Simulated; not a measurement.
# CaO (Fm-3m): Ta_Ca, q = +1, part 2 of 2

Wanted: the geometry of Ta_Ca at charge +1 in CaO (Fm-3m), and the states that it brings. We take a cell of 54 host atoms with 1 Ca taken out and 1 Ta put in.

Plane-wave PAW DFT, r2SCAN; relaxation and single points of a defect supercell at fixed charge in a uniform background.

So far: Starting point; Relaxing the atoms, r2SCAN.

**3. Levels and charges at this geometry**

Level of this step: plane-wave PAW DFT, r2SCAN; single point of a charged defect supercell on the structure relaxed with r2SCAN; PAW set soft_1.

The relaxed structure is kept and the sampling changed to a 2×2×2 shifted mesh. This run also reports how far each state near the gap is spread.

The sampling is now a 2×2×2 shifted mesh.

The input, qp1.point/input.yaml:

```yaml
crystal:
  checkpoint: "../qp1.relax_smeared.run"
  host: checkpoint
total_charge: 1
basis:
  ecutwfc: 500
  xc_grid: 2
hamiltonian:
  xc: r2scan
  pseudopotentials: { kind: paw, paw: { folder: soft_1 } }
kpoints:
  mp_grid: { grid: [2, 2, 2], shift: [0.5, 0.5, 0.5] }
scf:
  occupations: { method: fermi_dirac, width: 0.01 }
  max_iter: 60
output:
  forces: true
  eigenvalues: true
  charged_corrections:
    epsilon: 3.85
    static_epsilon: 16.67
    defect_position: [0.666667, 0.666667, 0.333333]
  eigenstates: { localisation: true }
  populations: true
  band_densities: [{ bands: [v1, v1] }, { bands: [c1, c1] }]
  write_density: true
  write_potential: true
  volumetric_format: npy
  elf: true
checkpoint:
  read: "../qp1.relax_smeared.run"
  write: "../qp1.point.run"
  compress: false
  write_wavefunctions: false
  write_every: 100000
```

The run is started by

```
> dft run input.yaml --threads 4 --pin off --max-ram 15073MiB --backend cpu --events-out ev --progress --plain --runs-dir out
```

Numbers of over 12 decimals in the logs are rounded to 6 here.

The program printed:

```text
[...]
crystal.checkpoint: the structure is that of <dir>, a `relax` run, at its step 9: its result, under r2scan at a charge of 1 e; 54 atoms read, 0 with a starting moment; crystal.structure_sha256 for this input is
[...]
Crystal: 54 atoms, lattice volume = 744.345 Å³
Basis set: ecut = 500 eV, 18883 PW (Γ), exchange–correlation on 150×150×150 points (8 copies of the dense FFT grid, shifted against one another)
Bands: 271, of which v1, the nominal top of the filled ones, is band 217 counted from 1 (216 counted from 0)
Symmetry: 1 space group operations
[...]
k-points: 4 of 8 (time reversal used)
[...]
Stability of the state it starts from, as read at its close in the unpolarized treatment: not read negative (Ritz values of 1 − χ₀K, real part plus size of imaginary part, from 1.1 to 2.0, by its mixing steps under no symmetry)
[...]
SCF iter   7: F=-72770.424967 eV  HF=-72770.424967 eV  |F-HF|=5.31e-8  |Δ(HF+E_count)|=   1.82e-7  Δρ=3.65e-6  dr2=8.25e-8  dr2_τ=1.02e-8  ethr=2.30e-11  ⟨swp⟩=23.8  Hψ=9293  notcnv=0
SCF 1 converged in 7 iterations: F = -72770.424967 eV  dr2 = 8.25e-8
[...]
SCF converged after 7 iterations
Free energy (F): -72770.424967 eV
[...]
Internal energy: -72770.424943 eV  (E = F + TS)
E sigma→0 (E₀):  -72770.424955 eV
Entropy (-TS):   -0.000024 eV (-0.000 meV/atom)
Fermi energy:    11.723705 eV
[...]
--- Forces (eV/Å), atoms counted from 1 ---
  atom   1  Ca    -0.00743170     0.03571182    -0.02492535
  atom   2  O     -0.01544059    -0.01020455     0.00821207
  [... 25 atoms left out ...]
  atom  28  O      0.00711786     0.03218694    -0.11016141
  [... 3 atoms left out ...]
  atom  32  O      0.00816321    -0.10958092     0.02757955
  atom  33  Ca     0.00127976     0.02226629     0.03071329
  atom  34  O      0.06106840    -0.00048934     0.00394323
  [... 2 atoms left out ...]
  atom  37  Ca    -0.00147079     0.05055631    -0.05687907
  [... 6 atoms left out ...]
  atom  44  O     -0.06638967     0.00029289    -0.00191667
  [... 1 atom left out ...]
  atom  46  O     -0.00891749     0.10921949    -0.03204395
  atom  47  Ca    -0.00115028    -0.05276295     0.05954698
  [... 2 atoms left out ...]
  atom  50  O     -0.00724268    -0.03233987     0.11099494
  atom  51  Ta     0.00079644    -0.00142273     0.00164044
  [... 3 atoms left out ...]
  max |Σ_I F_I| component: 5.06e-2 eV/Å
--- Charged-cell corrections in eV (Makov–Payne, q = +1.000 e, ε = 3.850 of the electrons, 16.670 with the ions) ---
[...]
E_corr1          = +0.595995  (monopole, q²α_M/2εL)
  F Makov-Payne    = n/a  (the rows are of the electrons' constant alone; dft place-levels tells what screens the charge)
[...]
--- Band table (eV) ---
[...]
[... further k-points left out ...]
--- Löwdin populations: 54 sites ---
  site symbol       q [e]
     0     Ca      8.3319
     1      O      7.3617
  [... 25 atoms left out ...]
    27      O      7.1994
  [... 3 atoms left out ...]
    31      O      7.1994
    32     Ca      8.3345
    33      O      7.0740
  [... 2 atoms left out ...]
    36     Ca      8.3349
  [... 6 atoms left out ...]
    43      O      7.0740
  [... 1 atom left out ...]
    45      O      7.1994
    46     Ca      8.3349
  [... 2 atoms left out ...]
    49      O      7.1996
    50     Ta     11.9612
  [... 3 atoms left out ...]
  spilling = 0.018174 (of n_electrons = 434.000000)
--- Band densities, each state counted as filled ---
  window                                       electrons  max residual (eV)  cut levels
  bands: [v1, v1]                               2.000000             3.5e-9           0
  bands: [c1, c1]                               2.000000             2.2e-4           0
```

Elapsed: 93 s, on 4 threads of Arm Neoverse V2, shared host; peak memory 4.8 GiB; 6 min of CPU time.

The column dr2 measures how far the density is from self-consistency, as an energy; F and HF (Harris–Foulkes) agree once it is small.

Under r2SCAN at a 2×2×2 shifted mesh the largest force component on this structure is 0.11 eV/Å, so it isn't at rest in these settings.

States next to the filling edge at the first k-point, on the run's own zero (eigenstates.tsv). The participation number counts the atoms that a state is spread over, of 54; bands count from 0.

```tsv
spin	band	energy (eV)	occupation	participation	largest share on	share
both	211	7.278	2.00	17.0	O26	0.10
both	212	7.292	2.00	18.6	O10	0.10
both	213	7.383	2.00	22.7	O24	0.06
both	214	7.511	2.00	24.4	O10	0.07
both	215	7.533	2.00	21.0	O10	0.07
both	216	11.473	2.00	4.8	Ta51	0.44
both	217	11.961	0.00	13.4	Ta51	0.24
both	218	11.967	0.00	12.8	Ta51	0.25
both	219	12.530	0.00	35.4	Ta51	0.04
both	220	12.616	0.00	35.3	Ta51	0.09
both	221	12.676	0.00	35.7	Ta51	0.09
```

Under r2SCAN at the first k-point of a 2×2×2 shifted mesh, the highest filled state is spread over 5 of 54 atoms, and the lowest empty one, 0.49 eV above it, is spread over 13 of 54 atoms.

Löwdin populations of the atoms near the centre, and their excess over far atoms of the same element, which can also hold differences between inequivalent host sites (the log counts sites from 0):

```tsv
atom	distance from the centre (Å)	electrons	excess
Ta51	0.01	11.961	-
O34	2.01	7.074	-0.287
O44	2.02	7.074	-0.287
O28	2.27	7.199	-0.161
O32	2.28	7.199	-0.162
O46	2.28	7.199	-0.162
O50	2.28	7.200	-0.161
Ca47	3.35	8.335	0.002
```

Smooth density of the highest filled band in the ac plane at fractional y = 0.667, through the centre, with atoms of Ca and Ta within 0.45 Å of it.

Ten steps, logarithmic in the rise over the least value, from '0' (0.00 Å⁻³) to '9' (0.51 Å⁻³), each cell a mean:
```
00000000000000000000010000010
00000000000000000000000000000
00000000000000000000000000000
00000000000000000000000000000
00000000000000000000000000000
00000000000000000000000000000
00000000000000000000000000000
00000001000110000110010000000
00000000100000000000000000000
00000000000000010000000000000
00000000000000011100000000000
00000000000000001210000000000
00000000000001101320110000000
00000000000012343342343100000
11000001111112467654776421111
22210012222222468985898642222
11110001211222347886688753222
00000000000000124553545543100
00000000000000001220341122100
00000000000000000000122000000
00000000000000000000011100000
00000000000000000000001100000
00000000000000000000000000000
01100000000000000100010000110
```
Columns run along a (10.2 Å), rows up along c (10.2 Å). Atoms in or near the plane, at fractional coordinates: Ca at (0.00, 0.00), Ca at (0.00, 0.33), Ca at (0.00, 0.66), Ca at (0.33, 0.00), Ca at (0.34, 0.33), Ca at (0.33, 0.67), Ca at (0.66, 0.00), Ta at (0.67, 0.33), Ca at (0.67, 0.67).

Smooth density of the lowest empty band in the ac plane at fractional y = 0.667, through the centre, with atoms of Ca and Ta within 0.45 Å of it.

Values in Å⁻³, 13 rows by 16 columns, each cell a mean:
```
0.01 0.00 0.00 0.00 0.00 0.00 0.00 0.00 0.00 0.00 0.00 0.01 0.00 0.00 0.00 0.00
0.00 0.00 0.00 0.00 0.00 0.00 0.00 0.00 0.00 0.00 0.00 0.00 0.00 0.00 0.00 0.00
0.00 0.00 0.00 0.00 0.00 0.00 0.00 0.00 0.00 0.00 0.00 0.00 0.00 0.00 0.00 0.00
0.00 0.00 0.00 0.00 0.01 0.01 0.00 0.00 0.00 0.00 0.01 0.00 0.00 0.00 0.00 0.00
0.00 0.00 0.00 0.00 0.00 0.01 0.01 0.00 0.00 0.00 0.01 0.01 0.00 0.00 0.00 0.00
0.00 0.00 0.00 0.00 0.00 0.00 0.01 0.00 0.00 0.00 0.00 0.01 0.00 0.00 0.00 0.00
0.00 0.00 0.00 0.00 0.00 0.00 0.00 0.01 0.02 0.03 0.02 0.01 0.00 0.00 0.00 0.00
0.00 0.00 0.00 0.00 0.00 0.00 0.00 0.00 0.03 0.14 0.11 0.05 0.01 0.00 0.00 0.00
0.00 0.00 0.00 0.00 0.00 0.00 0.00 0.00 0.00 0.03 0.06 0.05 0.01 0.00 0.00 0.00
0.00 0.00 0.00 0.00 0.00 0.00 0.01 0.00 0.00 0.01 0.08 0.14 0.10 0.02 0.00 0.00
0.00 0.00 0.00 0.00 0.00 0.00 0.00 0.00 0.00 0.00 0.01 0.02 0.03 0.02 0.00 0.00
0.00 0.00 0.00 0.00 0.00 0.00 0.00 0.00 0.00 0.00 0.01 0.00 0.00 0.00 0.00 0.01
0.01 0.00 0.00 0.00 0.00 0.00 0.00 0.00 0.00 0.00 0.01 0.00 0.00 0.00 0.00 0.01
```
Columns run along a (10.2 Å), rows up along c (10.2 Å). Atoms in or near the plane, at fractional coordinates: Ca at (0.00, 0.00), Ca at (0.00, 0.33), Ca at (0.00, 0.66), Ca at (0.33, 0.00), Ca at (0.34, 0.33), Ca at (0.33, 0.67), Ca at (0.66, 0.00), Ta at (0.67, 0.33), Ca at (0.67, 0.67).

Electrostatic potential energy in the ac plane at fractional y = 0.667, through the centre, with atoms of Ca and Ta within 0.45 Å of it. With pseudopotentials it is smooth inside the atoms' cores, unlike the true potential.

Ten even steps from '_' (-58 eV) to '@' (12 eV), each cell a mean:
```
____==%%@@@@@@%%++..__::**%%@@@@@@##--____--##@@@@@@@@**::
++==++%%@@@@@@@@%%**++++##%%@@@@@@@@%%++==++##@@@@@@@@@@##
%%%%%%%%@@@@@@@@@@@@%%%%%%@@@@@@@@@@@@@@%%%%%%@@@@@@@@@@@@
@@@@@@@@@@@@@@@@@@@@@@@@@@@@@@@@@@@@@@@@@@@@@@@@@@@@@@@@@@
@@@@@@@@@@@@@@@@@@@@@@@@@@@@@@@@@@@@@@@@@@@@@@@@@@@@@@@@@@
%%@@@@@@@@@@%%##**##%%@@@@@@@@@@%%##**##%%@@@@@@@@@@%%####
--**%%@@@@@@%%**::::==##@@@@@@@@%%++::::++%%@@@@@@@@##==::
__::**@@@@@@%%**..____==%%@@@@@@%%++..____++%%@@@@@@##--__
____==%%@@@@@@%%++..__::**@@@@@@@@##==..__--##@@@@@@@@**::
++==**%%@@@@@@@@%%**==++##%%@@@@@@@@%%**==++##@@@@@@@@@@##
%%%%%%@@@@@@@@@@@@@@%%%%%%@@@@@@@@@@@@@@%%%%%%@@@@@@@@@@@@
@@@@@@@@@@@@@@@@@@@@@@@@@@@@@@@@@@@@@@@@@@@@@@@@@@@@@@@@@@
@@@@@@@@@@@@@@@@@@@@@@@@@@@@@@@@@@%%%%@@@@@@@@@@@@@@@@@@@@
%%@@@@@@@@@@@@%%####%%@@@@@@@@@@##**++**%%@@@@@@@@@@%%####
==##@@@@@@@@%%**--::==##@@@@@@@@##--..::==##@@@@@@@@**--::
__--##@@@@@@@@##::____--##@@@@@@%%==..__..==%%@@@@@@##--__
__..++%%@@@@@@%%++..__..**%%@@@@@@**--____::**@@@@@@%%**::
++==**%%@@@@@@@@%%**====**%%@@@@@@@@##==--==**%%@@@@@@@@##
%%%%%%@@@@@@@@@@@@@@%%%%%%@@@@@@@@@@@@%%####%%@@@@@@@@@@@@
@@@@@@@@@@@@@@@@@@@@@@@@@@@@@@@@@@@@@@@@@@@@@@@@@@@@@@@@@@
@@@@@@@@@@@@@@@@@@@@@@@@@@@@@@@@@@@@@@@@@@@@@@@@@@@@@@@@@@
%%@@@@@@@@@@%%##**##%%@@@@@@@@@@%%######@@@@@@@@@@@@%%####
--**%%@@@@@@%%**::::==##@@@@@@@@%%==::::++%%@@@@@@@@##==::
__::**@@@@@@@@**..____--%%@@@@@@%%==____..++%%@@@@@@##--__
```
Columns run along a (10.2 Å; values clipped at the 3rd and 97th percentile), rows up along c (10.2 Å). Atoms in or near the plane, at fractional coordinates: Ca at (0.00, 0.00), Ca at (0.00, 0.33), Ca at (0.00, 0.66), Ca at (0.33, 0.00), Ca at (0.34, 0.33), Ca at (0.33, 0.67), Ca at (0.66, 0.00), Ta at (0.67, 0.33), Ca at (0.67, 0.67).

From the caveats of place-levels on the r2SCAN run of this state at a 2×2×2 shifted mesh, each cut to its opening words:

- charge +1: it parts from the run at its places by a charge that spreads by about 4 Å along one vector (1.4 Å or more is wide), by its potential at epsilon 3.85, taken for [...]
- charge +1: its alignment with the host at atomic sites is doubtful: the cell is too small to show whether the defect's potential has decayed: take a larger one

**4. What came out**

```json
{
  "charge": "+1",
  "total moment": "none, the run has no spin polarisation",
  "energy over the lowest state of this charge, uncorrected": "0.35 eV",
  "energy gained in the first finished relaxation of this state as set up": "2.38 eV, from the randomly displaced start",
  "largest displacement from the ideal sites": "0.38 Å",
  "neighbours of Ta51": "O 2.01, O 2.01, O 2.28, O 2.28, O 2.28, O 2.28 Å",
  "correction by place-levels, image charge and alignment (r2SCAN)": "0.33 eV",
  "move of Ta51 off its site": "0.00 Å",
  "highest filled state at the first k-point": "spread over 5 of 54 atoms",
  "lowest empty state at the first k-point": "0.49 eV above it, spread over 13 of 54 atoms"
}
```

At charge +1 the cell relaxes by 2.38 eV from its start (a figure that depends in part on that start) in its first finished relaxation; after the last one (r2SCAN) atoms stand up to 0.38 Å from the ideal sites; at the first k-point the highest filled state is spread over 5 of 54 atoms and the lowest empty one lies 0.49 eV above it. place-levels (r2SCAN) holds charge +1 at 2 μB (lowest) and 0 μB (0.36 eV over the lowest), and puts (+2/+1) at 3.51 eV and (+1/0) at 4.04 eV above the valence top, with a gap of 4.20 eV. Another run of this charge, with another spin or start, lies 0.35 eV lower under r2SCAN at a 2×2×2 shifted mesh, so this is not the ground state. The energy fell by 2.384 eV from the randomly displaced start; against the sites as typed, O44 ends farthest off, by 0.38 Å, once the mean shift is taken out. Fixed occupations did not converge here, and a width of 0.01 eV did. Keep in mind: r2SCAN makes the gap too small and tends to spread out bound carriers; spin–orbit coupling, which can matter with heavy atoms, is left out; force components of up to 0.11 eV/Å remain in a run at the final settings.

[Logs are printed without paths, hosts, clocks, repeated set-up lines and the standing remarks that a program may print on its own settings, such as how far it seeks lower states.]

[Hosts, paths, dates, database ids (printed as entryN), source tags and the programs' standing remarks are cut or masked in the printed files.]

[A defect's name tells the site on which it was built; relaxed atoms can leave that site.]

[For some hosts the program warned that the k-mesh of the response run may be too coarse for force constants and the static dielectric constant; such warnings are not shown here.]
